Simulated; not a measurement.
# Elastic response of I-4 (COD entry) Al2CdS4, size series (112 atoms): runs compared

Aim: relax I-4 (COD entry) Al2CdS4, size series (112 atoms), then change its volume and shape to read moduli from the stress.

Computed with an electronic-structure code: Kohn-Sham DFT, PBE, PAW (set soft_1), plane waves.

### 1. The cell as built

The cell holds 112 atoms: 32 Al, 16 Cd and 64 S. Cell: a = 11.128 Å, b = 11.128 Å, c = 20.640 Å, α = 90.0°, β = 90.0°, γ = 90.0°. It derives from Al2CdS4 (I-4, COD entry), repeated 2×2×2. I-4 (COD entry) Al2CdS4 (cell 5.564, 5.564, 10.32, 90, 90, 90), 2 x 2 x 2 conventional cells; every coordinate displaced by a Gaussian of 0.08 Å.

What the set-up can't give: Sampling is at Γ alone.

### 2. The reference run

The reference is a single point at the end of the relaxation.

Every strained cell starts from the geometry of this run, and its atoms are relaxed with the cell held.

Its input, with most atom lines left out:

```yaml
crystal:
  lattice:
    - [11.28977, 0.0001, 8.0e-05]
    - [0.0001, 11.28749, -2.0e-05]
    - [0.00015, -3.0e-05, 20.51411]
  atoms:
    - { symbol: Al, position: [0.99887, 0.25035, 0.12501] }
    - { symbol: Al, position: [0.24883, 0.0003, 0.37501] }
    - { symbol: Al, position: [0.99888, 0.00034, 0.99996] }
    - { symbol: Al, position: [0.24888, 0.2503, 0.25002] }
    - { symbol: Cd, position: [0.24881, 0.25038, 0.99997] }
    - { symbol: Cd, position: [0.99891, 0.00028, 0.25002] }
    - { symbol: S, position: [0.10859, 0.1189, 0.06672] }
    [... atom lines 8 to 112 left out ...]
kpoints:
  mp_grid: { grid: [1, 1, 1] }
hamiltonian:
  xc: pbe
  pseudopotentials: { kind: paw, paw: { folder: soft_1 } }
scf:
  occupations: { method: gaussian, width: 0.05 }
output:
  forces: true
  stress: true
  populations: true
  dos:
    method: { smearing: { sigma: 0.15 } }
    de: 0.1
    projected: { site_lists: { Al: [Al], Cd: [Cd], S: [S] } }
  eigenvalues: true
  write_density: true
  write_potential: true
  volumetric_format: npy
  elf: true
```

- free energy per atom: -1849.2314 eV/atom
- r.m.s. force component: 0.00193 eV/Å
- pressure: 0.00388 GPa

Filled and empty levels are parted by 2.70 eV at Γ alone; the mesh holds the band edges only if they fold onto it, so the gap at this level can be narrower or closed, while semilocal functionals tend to narrow gaps against experiment.

### 3. The runs

Each row is one run, on 4 threads of Arm Neoverse V1, shared host. The free energy is the program's total, comparable only between runs with the same functional, potentials and atoms.

| run | atoms | outcome | ionic steps, all passes | free energy (eV) | time | host memory (GiB) |
| --- | --- | --- | --- | --- | --- | --- |
| Single point at the start | 112 | converged | - | -207097.113 | 39 s | 3.4 |
| Cell and atoms relaxed | 112 | converged | 6 | -207113.919 | 3.5 min | 3.5 |
| Single point at the relaxed geometry | 112 | converged | - | -207113.919 | 68 s | 3.6 |
| Volume -3 % | 112 | converged | 3 | -207113.624 | 2.3 min | 3.5 |
| Volume +3 % | 112 | converged | 3 | -207113.645 | 2.4 min | 3.7 |
| Volume -6 % | 112 | converged | 3 | -207112.675 | 2.2 min | 3.4 |
| Volume +6 % | 112 | converged | 3 | -207112.868 | 2.4 min | 3.8 |
| Volume -10 % | 112 | converged | 4 | -207110.209 | 2.5 min | 3.2 |
| Stretched by 1 % along x | 112 | converged | 2 | -207113.869 | 1.7 min | 3.6 |
| Compressed by 1 % along x | 112 | converged | 2 | -207113.869 | 96 s | 3.5 |
| Sheared by 2 % in xy | 112 | converged | 3 | -207113.821 | 2.3 min | 3.6 |

In some runs the program notes that the SCF threshold is loose for the stress.

### 4. Pressure against volume

Atoms are relaxed at each volume, in the scaled cell.

| volume change (%) | volume (Å³/atom) | energy change (meV/atom) | pressure (GPa) | largest move on relaxing (Å) | bonds | gap (eV) |
| --- | --- | --- | --- | --- | --- | --- |
| -10 | 21.007 | 33.12 | 4.96 | 0.12 | 192 | 3.10 |
| -6 | 21.940 | 11.11 | 2.68 | 0.07 | 192 | 2.96 |
| -3 | 22.641 | 2.64 | 1.24 | 0.04 | 192 | 2.83 |
| +0 | 23.341 | 0.00 | 0.00 | - | 192 | 2.70 |
| +3 | 24.041 | 2.45 | -1.10 | 0.04 | 192 | 2.55 |
| +6 | 24.741 | 9.38 | -2.08 | 0.07 | 192 | 2.41 |

### 5. Uniaxial strain and shear

Stress (GPa, compression positive) less that of the relaxed cell, atoms relaxed:

| strain | xx | yy | zz | xy | energy change (meV/atom) |
| --- | --- | --- | --- | --- | --- |
| stretched by 1 % along x | -0.673 | -0.346 | -0.371 | -0.005 | 0.45 |
| compressed by 1 % along x | 0.679 | 0.356 | 0.384 | 0.003 | 0.45 |
| sheared by 2 % in xy | 0.035 | -0.035 | -0.005 | -0.630 | 0.88 |

### 6. Outcome

The bulk modulus, from the slope of pressure against ln V over the three points nearest the relaxed volume, is 39.0 GPa; a quadratic over all points gives a pressure derivative of about 3.7. The gap goes from 3.10 eV at the smallest volume to 2.41 eV at the largest, -4.3 eV per unit of ln V by a straight line, on the run's k-points. In the Cartesian axes of the cell, finite differences give C11 = 67.6, C12 = 35.1, C13 = 37.7 and C66 = 31.5 GPa (the shear of 2 % is the engineering strain, εxy = 0.01). The mean of C11, C12 and C13, which equals the bulk modulus in a cubic or isotropic solid, is 46.8 GPa: it lies 20 % over the bulk modulus from the volumes.

**Limits.** Strains are finite and relaxations stop at the force tolerance of the input, which can leave moduli too stiff; they are those of a static cell at zero temperature. Volumes are changed with the cell's shape held, so in an anisotropic solid the modulus lies over the one under free hydrostatic load. The program notes that the SCF threshold of the relaxations is loose for the stress. Forces of over 1 eV/Å at the start, largest on S, show that the listed positions lie far from a minimum at this level.

The DFT runs together took 23 min of wall time.

[Logs are printed without paths, hosts, clocks, repeated set-up lines and the standing remarks that a program may print on its own settings, such as how far it seeks lower states.]

[Hosts, paths, dates, database ids (printed as entryN), source tags and the programs' standing remarks are cut or masked in the printed files.]
